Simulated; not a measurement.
# Charge state +2 of Ru_Mg in MgO (Fm-3m), part 2 of 2

Aim: the structure, spin and electronic states of Ru_Mg in MgO (Fm-3m) with charge +2. The model is a cell of 54 host atoms with 1 Mg taken out and 1 Ru put in.

Plane-wave PAW DFT, r2SCAN; relaxation and single points of a defect supercell at fixed charge in a uniform background.

So far. Step 2 (Relaxing the atoms, r2SCAN): After 80 cycles the residual stands at 0.82, against 0.77 at cycle 41 and a least value of 0.12. The cap of 80 cycles in the input ended the loop.

### 4. Single point

Level of this step: plane-wave PAW DFT, r2SCAN; single point of a charged defect supercell on the structure relaxed with r2SCAN; PAW set soft_1.

Defect states can disperse in a cell of this size, so the energy is taken again at a 2×2×2 shifted mesh, on the relaxed structure. This run also reports how far each state near the gap is spread.

The sampling is now a 2×2×2 shifted mesh.

qp2.point/input.yaml reads:

```yaml
crystal:
  checkpoint: "../qp2.relax_smeared.run"
  host: checkpoint
total_charge: 2
basis:
  ecutwfc: 500
  xc_grid: 2
hamiltonian:
  xc: r2scan
  pseudopotentials: { kind: paw, paw: { folder: soft_1 } }
kpoints:
  mp_grid: { grid: [2, 2, 2], shift: [0.5, 0.5, 0.5] }
scf:
  occupations: { method: fermi_dirac, width: 0.01 }
  max_iter: 80
output:
  forces: true
  eigenvalues: true
  charged_corrections:
    epsilon: 3.24
    static_epsilon: 10.37
    defect_position: [0.666667, 0.666667, 0.333333]
  eigenstates: { localisation: true }
  populations: true
checkpoint:
  read: "../qp2.relax_smeared.run"
  write: "../qp2.point.run"
  compress: false
  write_wavefunctions: false
  write_every: 100000
```

Command:

```
dft run input.yaml --threads 4 --pin off --max-ram 15073MiB --backend cpu --events-out ev --progress --plain --runs-dir out
```

Numbers of over 12 decimals in the logs are rounded to 6 here.

Output:

```text
[...]
crystal.checkpoint: the structure is that of <dir>, a `relax` run, at its step 5: its result, under r2scan at a charge of 2 e; 54 atoms read, 0 with a starting moment; crystal.structure_sha256 for this input is
[...]
Crystal: 54 atoms, lattice volume = 502.776 Å³
Basis set: ecut = 500 eV, 12675 PW (Γ), exchange–correlation on 144×144×144 points (8 copies of the dense FFT grid, shifted against one another)
Bands: 272, of which v1, the nominal top of the filled ones, is band 218 counted from 1 (217 counted from 0)
Symmetry: 1 space group operations
[...]
k-points: 4 of 8 (time reversal used)
[...]
Stability of the state it starts from, as read at its close in the unpolarized treatment: not read negative (Ritz values of 1 − χ₀K, real part plus size of imaginary part, from 1.1 to 1.1, by its mixing steps under no symmetry)
[...]
SCF iter  12: F=-71433.215676 eV  HF=-71433.215676 eV  |F-HF|=3.32e-9  |Δ(HF+E_count)|=   7.09e-9  Δρ=4.71e-6  dr2=3.60e-8  dr2_τ=4.00e-9  ethr=2.29e-11  ⟨swp⟩=6.2  Hψ=3262  notcnv=0
SCF 1 converged in 12 iterations: F = -71433.215676 eV  dr2 = 3.60e-8
[...]
SCF converged after 12 iterations
Free energy (F): -71433.215676 eV
[...]
Internal energy: -71433.196423 eV  (E = F + TS)
E sigma→0 (E₀):  -71433.206050 eV
Entropy (-TS):   -0.019252 eV (-0.357 meV/atom)
Fermi energy:    9.192707 eV
[...]
--- Forces (eV/Å), atoms counted from 1 ---
  atom   1  Mg     0.00840256     0.01089846    -0.03441470
  atom   2  O      0.00477555     0.00278696     0.00747635
  [... 25 atoms left out ...]
  atom  28  O     -0.04198639    -0.03760283    -0.05110940
  [... 3 atoms left out ...]
  atom  32  O     -0.04325586    -0.05995575    -0.04081513
  atom  33  Mg     0.01498551     0.00158081     0.00318507
  atom  34  O      0.06105463     0.04119741     0.04214077
  [... 9 atoms left out ...]
  atom  44  O     -0.06206626    -0.04076179    -0.03815291
  atom  45  Mg     0.01054104     0.01250571     0.00068447
  atom  46  O      0.04166262     0.05765966     0.04157308
  [... 2 atoms left out ...]
  atom  49  Mg     0.00584201     0.00843998     0.01896188
  atom  50  O      0.04340433     0.04325975     0.07860644
  atom  51  Ru     0.00495994     0.00091807    -0.00852816
  [... 3 atoms left out ...]
  max |Σ_I F_I| component: 8.49e-3 eV/Å
--- Charged-cell corrections in eV (Makov–Payne, q = +2.000 e, ε = 3.240 of the electrons, 10.370 with the ions) ---
[...]
E_corr1          = +3.228629  (monopole, q²α_M/2εL)
  F Makov-Payne    = n/a  (the rows are of the electrons' constant alone; dft place-levels tells what screens the charge)
[...]
--- Band table (eV) ---
[...]
[... further k-points left out ...]
--- Löwdin populations: 54 sites ---
  site symbol       q [e]
     0     Mg      8.4272
     1      O      7.4109
  [... 25 atoms left out ...]
    27      O      7.1613
  [... 3 atoms left out ...]
    31      O      7.1613
    32     Mg      8.4258
    33      O      7.1608
  [... 9 atoms left out ...]
    43      O      7.1607
    44     Mg      8.4258
    45      O      7.1612
  [... 2 atoms left out ...]
    48     Mg      8.4258
    49      O      7.1595
    50     Ru     14.7645
  [... 3 atoms left out ...]
  spilling = 0.008026 (of n_electrons = 436.000000)
```

The job ended after 64 s (4 threads of Arm Neoverse V2, shared host; peak memory 3.5 GiB; 4.2 min of CPU time).

Under r2SCAN at a 2×2×2 shifted mesh the largest force component on this structure is 0.08 eV/Å.

From eigenstates.tsv, first k-point; energies on the run's zero. The participation number counts the atoms that a state is spread over, of 54; bands count from 0.

```csv
spin,band,energy (eV),occupation,participation,largest share on,share
both,213,7.713,2.00,20.8,O4,0.08
both,214,7.989,2.00,25.0,O36,0.05
both,215,7.989,2.00,25.0,O10,0.05
both,216,9.131,2.00,2.5,Ru51,0.62
both,217,9.155,1.96,2.6,Ru51,0.60
both,218,9.155,1.95,2.6,Ru51,0.60
both,219,12.615,0.00,2.8,Ru51,0.57
both,220,12.618,0.00,2.8,Ru51,0.57
both,221,14.185,0.00,53.6,O50,0.02
both,222,16.132,0.00,53.3,O44,0.02
both,223,16.879,0.00,50.0,O52,0.04
```

Valence electrons by atom (Löwdin), nearest atoms first, with the excess over far atoms of the same element, which can also hold differences between inequivalent host sites (the log counts sites from 0):

```csv
atom,distance from the centre (Å),electrons,excess
Ru51,0.00,14.764,-
O32,2.03,7.161,-0.251
O44,2.03,7.161,-0.252
O28,2.03,7.161,-0.251
O50,2.03,7.160,-0.253
O34,2.03,7.161,-0.252
O46,2.04,7.161,-0.251
Mg33,3.02,8.426,-0.004
```

From the caveats of place-levels on the r2SCAN run of this state at a 2×2×2 shifted mesh, each cut to its opening words:

- charge +2: it parts from the run that its charge is read beside by 2 carriers, of which the mean alone is read, by its potential at epsilon 3.24, taken for that of held [...]
- charge +2: its alignment with the host at atomic sites is doubtful: the cell is too small to show whether the defect's potential has decayed: take a larger one

### 5. Summary of results

```yaml
charge: +2
total_moment: none, the run has no spin polarisation
energy_over_the_lowest_state_of_this_charge_uncorrected: 0.89 eV
energy_gained_in_the_first_finished_relaxation_of_this_state_as_set_up: 1.66 eV, from the randomly displaced start
largest_displacement_from_the_ideal_sites: 0.07 Å
neighbours_of_ru51: O 2.03, O 2.03, O 2.03, O 2.03, O 2.03, O 2.03 Å
correction_by_place_levels_image_charge_and_alignment_r2scan: 1.74 eV
move_of_ru51_off_its_site: 0.00 Å
states_at_the_filling_edge: filled in part
```

**Reading.** At charge +2 the cell relaxes by 1.66 eV from its start (a figure that depends in part on that start) in its first finished relaxation; after the last one (r2SCAN) atoms stand up to 0.07 Å from the ideal sites. place-levels (r2SCAN) holds charge +2 at 2 μB (lowest), 0 μB (0.86 eV over the lowest) and 4 μB (1.48 eV over the lowest), and puts (+2/+1) at 1.13 eV above the valence top, with a gap of 5.68 eV. Another run of this charge, with another spin or start, lies 0.89 eV lower under r2SCAN at a 2×2×2 shifted mesh, so this is not the ground state. The energy fell by 1.664 eV from the randomly displaced start; against the sites as typed, O50 ends farthest off, by 0.07 Å, once the mean shift is taken out. Under r2SCAN at a 2×2×2 shifted mesh, some levels at the filling edge are filled in part, under a smearing of 0.01 eV. Fixed occupations did not converge here, and a width of 0.01 eV did. What this leaves open: the images are only 8.9 Å apart; r2SCAN makes the gap too small and tends to spread out bound carriers; spin–orbit coupling, which can matter with heavy atoms, is left out.

[Logs are printed without paths, hosts, clocks, repeated set-up lines and the standing remarks that a program may print on its own settings, such as how far it seeks lower states.]

[Hosts, paths, dates, database ids (printed as entryN), source tags and the programs' standing remarks are cut or masked in the printed files.]

[A defect's name tells the site on which it was built; relaxed atoms can leave that site.]

[For some hosts the program warned that the k-mesh of the response run may be too coarse for force constants and the static dielectric constant; such warnings are not shown here.]
